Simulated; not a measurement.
# Optical response of a layer of HfS2 (model structure), part 2 of 2

A sheet has no bulk dielectric constant, so the results for HfS2 (model structure) are given per area. The structure is a model built here, which may or may not match a known phase.

DFT, PBE, plane-wave PAW, default files, scalar-relativistic, independent-particle optical response without local fields.

So far: Set-up; Relaxation.

**3. Ground state and bands**

The self-consistent density comes first; it also tells whether there is a gap, which decides the occupations and the need for a Drude term.

This step: DFT, PBE, plane-wave PAW, default files, scalar-relativistic, ground state.

The cell differs from the one that the last finished run ended in (c 29.611 → 17.890 Å).

input.yaml

```yaml
crystal:
  lattice:
    - [3.6526601399, 3.0e-09, 0.0]
    - [-1.8263300725, 3.1632964711, 0.0]
    - [0.0, 0.0, 17.89]
  atoms:
    - { symbol: Hf, position: [0.0, 0.0, 0.4999979872] }
    - { symbol: S, position: [0.6666666667, 0.3333333333, 0.5808273131] }
    - { symbol: S, position: [0.3333333333, 0.6666666667, 0.4191726869] }
kpoints:
  mp_grid: { grid: [8, 8, 1] }
  band_path:
    path:
      - [0.0, 0.0, 0.0]
      - [0.5, 0.0, 0.0]
      - [0.33333333, 0.33333333, 0.0]
      - [0.0, 0.0, 0.0]
    npoints: 20
scf:
  occupations: { method: fermi_dirac, width: 0.05 }
  n_extra_bands: 7
hamiltonian:
  xc: pbe
  pseudopotentials: { kind: paw }
output:
  forces: true
  stress: true
  populations: true
  write_bands: true
```

Command:

```sh
> dft run input.yaml --threads 4 --pin off --max-ram 8192MiB --backend cpu --events-out ev --progress --plain --runs-dir out
```

Numbers of over 12 decimals in the logs are rounded to 6 here.

The program printed:

```text
Warning: the atoms were moved onto the symmetric positions of the space group found under crystal.symmetry.tolerance 1.0e-5 (fractional; no operation is sought that the atoms, as they stand in a round, miss by more than twice it, and no atom is moved by as much as it), and the run uses the moved positions. Before a round's move an operation carried an atom to 4.80e-5 Å from where it should land, the largest such dist [...]
[...]
Crystal: 3 atoms, lattice volume = 206.709 Å³
Basis set: ecut = 420 eV, 3935 PW (Γ), exchange–correlation on 50×50×240 points (8 copies of the dense FFT grid, shifted against one another)
Bands: 26, of which v1, the nominal top of the filled ones, is band 19 counted from 1 (18 counted from 0)
Symmetry: 12 space group operations
[...]
k-points: 10 of 64
[...]
SCF iter   1: F=—  HF=-17530.203760 eV  |F-HF|=—  |Δ(HF+E_count)|=         —  Δρ=9.31e-4  dr2=2.46e-3  ethr=1.77e-3  ⟨swp⟩=7.4  Hψ=1326  notcnv=0  defer=2
[...]
SCF iter   7: F=-17530.204049 eV  HF=-17530.204049 eV  |F-HF|=1.63e-8  |Δ(HF+E_count)|=   4.15e-7  Δρ=1.52e-6  dr2=7.96e-9  ethr=2.63e-10  ⟨swp⟩=13.1  Hψ=1300  notcnv=0
SCF 1 converged in 7 iterations: F = -17530.204049 eV  dr2 = 7.96e-9
[...]
NSCF: frozen V_eff on 61 k-points
SCF converged after 7 iterations
Free energy (F): -17530.204049 eV
[...]
Internal energy: -17530.204049 eV  (E = F + TS)
E sigma→0 (E₀):  -17530.204049 eV
Entropy (-TS):   -0.000000 eV (-0.000 meV/atom)
Fermi energy:    -0.801626 eV
[...]
--- Forces (eV/Å), atoms counted from 1 ---
  atom   1  Hf    -0.00000000     0.00000000     0.00000000
  atom   2  S     -0.00000000    -0.00000000    -0.00213164
  atom   3  S      0.00000000     0.00000000     0.00213164
  max |Σ_I F_I| component: 9.25e-18 eV/Å
--- Stress (GPa, compression-positive) ---
       -0.007534       0.000000      -0.000000
        0.000000      -0.007534       0.000000
       -0.000000       0.000000      -0.004676
  P = ⅓ Tr σ = -0.0066 GPa (-0.066 kbar)
--- Band table (eV; the first three rows and the last of 10) ---
  k-point 0: bands = [... 15 lower, -4.0384, -2.2654, -1.4398, -1.4398, 0.6324, 0.6324, 1.3790, 3.8677, ... 3 higher]
  k-point 1: bands = [... 15 lower, -3.9492, -2.4120, -1.9733, -1.8190, 0.6113, 1.1210, 1.7074, 3.5767, ... 3 higher]
  k-point 2: bands = [... 15 lower, -3.7914, -3.7731, -2.3209, -1.9346, 0.2589, 1.8851, 2.2432, 3.5880, ... 3 higher]
  k-point 9: bands = [... 15 lower, -4.3836, -3.4426, -3.2949, -2.9523, 1.1609, 2.1479, 2.3707, 4.1431, ... 3 higher]
--- Löwdin populations: 3 sites ---
  site symbol       q [e]
     0     Hf     25.2092
     1      S      6.3213
     2      S      6.3213
  spilling = 0.003901 (of n_electrons = 38.000000)
```

Elapsed: 2.5 s, on 4 threads of Arm Neoverse V2, shared host; peak memory 0.51 GiB.

In the SCF lines HF is the Harris–Foulkes energy and dr2 the Hartree energy of the density residual, in eV; the loop may stop once dr2 is under the threshold and the program's other checks hold. Hψ counts applications of the Hamiltonian.

Numbers from this step:

```
free energy                  : -17530.2040 eV
Fermi energy                 : -0.8016 eV
gap by band count            : 1.309 eV
electrons                    : 38
symmetry operations          : 12
gap on the path              : 1.309 eV
least direct gap on the path : 2.072 eV
```

There is a gap, 1.31 eV on the path, so no carriers' term is needed.

The electronic bands at the labelled points (eV, zero at the Fermi level; v1 is the highest filled band, c1 the lowest empty one):

```tsv
point	v4	v3	v2	v1	c1	c2	c3	c4
Γ	-3.24	-1.46	-0.64	-0.64	1.43	1.43	2.18	4.67
halfway	-2.99	-2.97	-1.52	-1.13	1.06	2.69	3.04	4.39
M	-3.01	-2.86	-1.88	-1.69	0.67	3.44	3.49	5.58
halfway	-2.99	-2.82	-2.48	-1.97	1.49	3.19	3.28	4.98
K	-4.00	-2.44	-2.44	-2.38	2.14	2.99	2.99	5.26
halfway	-3.29	-2.73	-2.16	-1.17	1.78	2.04	3.46	4.38
Γ	-3.24	-1.46	-0.64	-0.64	1.43	1.43	2.18	4.67
```

**4. Spectrum**

With the density converged, the vertical transitions are summed over the zone.

This step: DFT, PBE, plane-wave PAW, default files, scalar-relativistic, independent-particle optical response without local fields.

input.yaml, the sections that differ from step 3:

```yaml
kpoints:
  mp_grid: { grid: [8, 8, 1] }
scf:
  occupations: { method: fixed }
output:
  optics:
    e_range: [0, 15]
    de: 0.05
    sigma: 0.1
    nscf_kmesh: { grid: [15, 15, 1] }
    bands: { spectra_wanted_up_to: 15 }
# crystal, hamiltonian: as in step 3
```

The program printed:

```text
[...]
Crystal: 3 atoms, lattice volume = 206.709 Å³
Basis set: ecut = 420 eV, 3935 PW (Γ)
Bands: 23, of which v1, the nominal top of the filled ones, is band 19 counted from 1 (18 counted from 0)
Symmetry: 12 space group operations
[...]
k-points: 10 of 64
[...]
SCF iter   1: F=—  HF=-17530.203274 eV  |F-HF|=—  |Δ(HF+E_count)|=         —  Δρ=9.38e-4  dr2=2.24e-3  ethr=1.77e-3  ⟨swp⟩=5.2  Hψ=963  notcnv=0  defer=15
[...]
SCF iter  10: F=-17530.204073 eV  HF=-17530.204073 eV  |F-HF|=2.18e-11  |Δ(HF+E_count)|=  1.82e-11  Δρ=1.53e-8  dr2=3.98e-13  ethr=1.00e-12  ⟨swp⟩=6.5  Hψ=863  notcnv=0
SCF 1 converged in 10 iterations: F = -17530.204073 eV  dr2 = 3.98e-13
[...]
output.optics: what the bands over the 60 summed would add to eps1, eps2 and the energy-loss function is held between a lower and an upper bound (7 Lanczos steps). eps1, eps2 and their loss function (loss_summed_bands) are given on every row as the summed bands alone make them. Along an axis, on a row where the two bounds hold the loss function to about 1 % of the greater of itself and 0.5 % of |1/eps|, its cell (loss_completed) is given, with the completed eps1 and eps2 that it is formed of (a cell that is left empty reads nan in the table and null in the record). The two bounds hold it so along every axis on all 301 rows up to 15.000 eV. [rest of the remark cut]
SCF converged after 10 iterations
Free energy (F): -17530.204073 eV
[...]
Internal energy: -17530.204073 eV  (E = F + TS)
E sigma→0 (E₀):  -17530.204073 eV
Fermi energy:    -1.439731 eV
[...]
--- Band table (eV; the first three rows and the last of 10) ---
  k-point 0: bands = [... 15 lower, -4.0383, -2.2654, -1.4397, -1.4397, 0.6325, 0.6325, 1.3791, 3.8684]
  k-point 1: bands = [... 15 lower, -3.9491, -2.4120, -1.9732, -1.8190, 0.6113, 1.1211, 1.7075, 3.5770]
  k-point 2: bands = [... 15 lower, -3.7913, -3.7730, -2.3208, -1.9346, 0.2590, 1.8852, 2.2433, 3.5883]
  k-point 9: bands = [... 15 lower, -4.3835, -3.4425, -3.2948, -2.9523, 1.1610, 2.1480, 2.3708, 4.1432]
```

Run time: 17 s. Hardware: 4 threads; peak memory 1.1 GiB.

Numbers from this step:

| Property | Result |
| --- | --- |
| static polarisability along x | 4.487 Å |
| onset (0.5 % absorbance, or the direct gap if higher) | 2.072 eV |
| strongest absorbance peak | 2.567 eV |
| peak absorbance | 20.71 % |
| least direct gap on the mesh | 2.072 eV |
| bands summed | 60 |
| spectra valid up to | 20.51 eV |
| program's estimate of the k-sum error in Im epsilon | 0.07 % |
| electrons in the f-sum | 21.19 |

The absorbance of the free sheet, E ∥ x or y has structure finer than the step of the table below, so its rows give means over 0.5 eV, whole bins alone (the curve runs from 0 to 15 eV). Peaks (eV: height): 2.55: 20.6, 4.60: 7.09, 5.35: 18.5, 6.35: 18.4, 8.80: 12.0, 9.80: 11.6, 13.35: 9.43.

Table of absorbance of the free sheet, E ∥ x or y by photon energy; means over each step:

```tsv
photon energy (eV)	absorbance of the free sheet, E ∥ x or y (%)
1.5	0
2.0	1.65
2.5	15.4
3.0	8.50
3.5	3.86
4.0	3.13
4.5	5.29
5.0	6.44
5.5	15.6
6.0	14.8
6.5	15.1
7.0	14.3
7.5	10.4
8.0	9.79
8.5	9.33
9.0	10.4
9.5	9.46
10.0	10.8
10.5	7.27
11.0	6.42
11.5	5.85
12.0	7.27
12.5	7.04
13.0	7.27
13.5	7.88
14.0	7.12
14.5	5.27
```

The Im polarisability per area, E ∥ x or y has structure finer than the step of the table below, so its rows give means over 0.5 eV, whole bins alone (the curve runs from 0 to 15 eV). Peaks (eV: height): 2.55: 16.3, 5.35: 6.79.

Im polarisability per area, E ∥ x or y against photon energy; means over each step:

photon energy (eV), Im polarisability per area, E ∥ x or y (Å) and a bar:
```
      1.5        0.0 
      2.0        1.3 ###
      2.5       11.7 ##############################
      3.0        5.0 #############
      3.5        1.8 #####
      4.0        1.3 ###
      4.5        2.0 #####
      5.0        2.2 ######
      5.5        5.4 ##############
      6.0        4.6 ############
      6.5        4.4 ###########
      7.0        3.8 ##########
      7.5        2.4 ######
      8.0        2.1 #####
      8.5        1.9 #####
      9.0        2.0 #####
      9.5        1.7 ####
     10.0        1.9 #####
     10.5        1.2 ###
     11.0        1.0 ###
     11.5        0.8 ##
     12.0        1.0 ###
     12.5        1.0 ##
     13.0        0.9 ##
     13.5        1.0 ###
     14.0        0.9 ##
     14.5        0.6 ##
```

The Re polarisability per area, E ∥ x or y by photon energy:

```tsv
photon energy (eV)	Re polarisability per area, E ∥ x or y (Å)
0.0	4.49
0.5	4.59
1.0	4.96
1.5	5.85
2.0	9.42
2.5	8.08
3.0	-2.17
3.5	-0.175
4.0	1.54
4.5	2.79
5.0	3.99
5.5	0.902
6.0	1.28
6.5	-1.41
7.0	-1.02
7.5	-1.56
8.0	-1.12
8.5	-0.620
9.0	-1.01
9.5	-0.741
10.0	-1.16
10.5	-1.25
11.0	-1.04
11.5	-0.740
12.0	-0.716
12.5	-0.876
13.0	-0.623
13.5	-1.01
14.0	-0.904
14.5	-0.892
15.0	-0.791
```

**5. Static response with local fields**

A static field by perturbation theory: the induced potential is included, and the Born charges come with it.

This step: DFT, PBE, plane-wave PAW, default files, scalar-relativistic, static field response by perturbation theory with local fields.

input.yaml, the sections that differ from step 4:

```yaml
crystal:
  lattice:
    - [3.6526601399, 3.0e-09, 0.0]
    - [-1.8263300725, 3.1632964711, 0.0]
    - [0.0, 0.0, 17.89]
  atoms:
    - { symbol: Hf, position: [0.0, 0.0, 0.4999979872] }
    - { symbol: S, position: [0.6666666667, 0.3333333333, 0.5808273131] }
    - { symbol: S, position: [0.3333333333, 0.6666666667, 0.4191726869] }
  periodic: [true, true, false]
dielectric: {}
# kpoints, scf, hamiltonian: as in step 4
# output: removed
```

The program printed:

```text
[...]
Warning: crystal.symmetry: narrowed to the stabiliser of the run's FFT grids — unitary ops 12 → 6. A dielectric: run reduces its k-points by its symmetry operations and, unless it solves one direction alone, fills in the field directions that it does not solve by them, which is exact only for operations that map its FFT grids onto themselves: under any other, a row that it fills in would bear another direction's share of the grids' error, or an atom's Born charges a like atom's. Excluded: 6 operations. The run can therefore solve more perturbations, solve them on more k-points, or both, and cost more. [rest of the remark cut]
[...]
Crystal: 3 atoms, lattice volume = 341.827 Å³
Basis set: ecut = 420 eV, 6567 PW (Γ), exchange–correlation on 50×50×400 points (8 copies of the dense FFT grid, shifted against one another)
Bands: 23, of which v1, the nominal top of the filled ones, is band 19 counted from 1 (18 counted from 0)
Symmetry: 12 space group operations
k-points: 21 of 64 (irreducible under 2 space group operations, time reversal used)
[...]
SCF iter   1: F=—  HF=-17530.202033 eV  |F-HF|=—  |Δ(HF+E_count)|=         —  Δρ=7.09e-4  dr2=2.05e-3  ethr=1.77e-3  ⟨swp⟩=7.2  Hψ=2631  notcnv=0  defer=39
[...]
SCF iter   8: F=-17530.204044 eV  HF=-17530.204044 eV  |F-HF|=8.04e-10  |Δ(HF+E_count)|=   8.65e-9  Δρ=1.13e-7  dr2=2.34e-11  ethr=1.00e-12  ⟨swp⟩=15.4  Hψ=3127  notcnv=0
SCF 1 converged in 8 iterations: F = -17530.204044 eV  dr2 = 2.34e-11
[...]
DFPT response loops at Γ: preconditioner auto → none (the input reference at scf.mixing.eps_inf says where Resta's filter doesn't serve); β = 0.50; Broyden in place of MSR1
── the response to a field inside a basis, on 10×10×1 k-points: an SCF that follows is theirs, and a resumed run solves both again ──
Bands: 20, of which v1, the nominal top of the filled ones, is band 19 counted from 1 (18 counted from 0)
k-points: 30
[...]
Eigensolver: Dense (30 Hₖ)
SCF iter   1: F=—  HF=-17530.200014 eV  |F-HF|=—  |Δ(HF+E_count)|=         —  Δρ=8.22e-5  dr2=1.13e-5  ethr=1.00e-1
[...]
SCF iter   5: F=-17530.200015 eV  HF=-17530.200015 eV  |F-HF|=2.14e-9  |Δ(HF+E_count)|=   9.97e-8  Δρ=3.99e-6  dr2=2.26e-8  ethr=5.72e-10
SCF 1 converged in 5 iterations: F = -17530.200015 eV  dr2 = 2.26e-8
[...]
SCF converged after 8 iterations
Free energy (F): -17530.204044 eV
[...]
Internal energy: -17530.204044 eV  (E = F + TS)
E sigma→0 (E₀):  -17530.204044 eV
Fermi energy:    -6.406868 eV
[...]
--- Band table (eV; the first three rows and the last of 21) ---
  k-point 0: bands = [... 15 lower, -9.0054, -7.2325, -6.4069, -6.4069, -4.3346, -4.3346, -3.5881, -1.0930]
  k-point 1: bands = [... 15 lower, -8.9162, -7.3791, -6.9403, -6.7861, -4.3558, -3.8460, -3.2597, -1.3906]
  k-point 2: bands = [... 15 lower, -8.7584, -8.7402, -7.2879, -6.9017, -4.7081, -3.0819, -2.7238, -1.3792]
  k-point 20: bands = [... 15 lower, -9.0419, -8.4739, -8.4629, -7.5683, -3.7634, -3.2889, -2.3482, -1.1096]
--- Dielectric response (ions clamped): 3 representative field directions + reference, inside a basis on a mesh of 100 k-points (Σ response iterations 15) ---
  ε∞ (high-frequency dielectric tensor):
        2.764043     0.000000     0.000000
        0.000000     2.764043     0.000000
        0.000000     0.000000     1.158211
  α∞ (the layer's polarisability for a field applied outside it; Å, Gaussian; ε∞ is over the cell's 29.584 Å):
        4.152946     0.000000     0.000000
        0.000000     4.152946     0.000000
        0.000000     0.000000     0.372465
  Born effective charges Z* (e; rows j = field, columns β = displacement):
    site 0:
         6.70095    0.00000    0.00000
         0.00000    6.70095    0.00000
         0.00000    0.00000    0.41693
    site 1:
        -3.35048   -0.00000   -0.00000
        -0.00000   -3.35048   -0.00000
        -0.00000   -0.00000   -0.20847
    site 2:
        -3.35048   -0.00000   -0.00000
        -0.00000   -3.35048   -0.00000
        -0.00000   -0.00000   -0.20847
  Z* charge neutrality: 5.794e-3 e pre-enforcement
  solved inside a basis spanned on kpoints, on 10×10×1 k-points transformed towards the longest dipole: ε∞ is read to err by 1.1e-2, Z* by 7.3e-2 e (field_mesh: kpoints solves on kpoints); Z* is corrected for what the basis lacks
```

Wall time 34 s (4 threads); peak memory 1.3 GiB; 2.1 min of CPU time.

Read-outs, printed or worked out from the files:

| Property | Result |
| --- | --- |
| static polarisability along x | 4.153 Å |

Polarisability per area with local fields (Å):

```
4.15 0.00 0.00
0.00 4.15 0.00
0.00 0.00 0.37
```

Diagonal elements. Born, by row:

```tsv
atom	Z*xx (e)	Z*yy (e)	Z*zz (e)
Hf1	6.701	6.701	0.417
S2	-3.35	-3.35	-0.208
S3	-3.35	-3.35	-0.208
```

The principal values of the polarisability per area with local fields are 0.37, 4.15 and 4.15 Å.

**6. Results**

| Property | Result |
| --- | --- |
| gap on the path | 1.31 eV |
| least direct gap on the path | 2.07 eV |
| static polarisability along x | 4.49 Å |
| onset (0.5 % absorbance, or the direct gap if higher) | 2.07 eV |
| strongest absorbance peak | 2.57 eV |
| peak absorbance | 20.7 % |
| static polarisability along x (static response with local fields) | 4.15 Å |

**Reading.** At this level (PBE, independent particles) the HfS2 sheet has a static in-plane polarisability of 4.49 Å (4.15 Å with local fields) and absorbs 6.0 % of green light at normal incidence. The gap is indirect (1.31 eV), so absorption without phonons can begin only at the direct gap of 2.07 eV. Lines 0.1 eV wide carry a tail of absorption under the direct gap, past the threshold already at 1.99 eV. In the base run the highest peak of the absorbance is 20.7 % of normally incident light, at 2.57 eV (E ∥ x, up to 15 eV). With local fields and the functional's kernel the static response is 4.15 against 4.49 for independent particles (-7 %). In the base spectrum excitons and phonon-assisted transitions are missing, and so are local fields; PBE gaps are as a rule too small, which pulls the onset down and the polarisability up. In the base run ε includes the program's bounded estimate of what the bands above those summed add. Spin-orbit coupling is left out although heavy atoms are present. In the base run the cell is 17.9 Å high, and the in-plane polarisability is (ε − 1) times that height over 4π; a run in another cell uses its own height.

[Logs are printed without paths, hosts, clocks, repeated set-up lines and the standing remarks that a program may print on its own settings, such as how far it seeks lower states.]

[Hosts, paths, dates, database ids (printed as entryN), source tags and the programs' standing remarks are cut or masked in the printed files.]
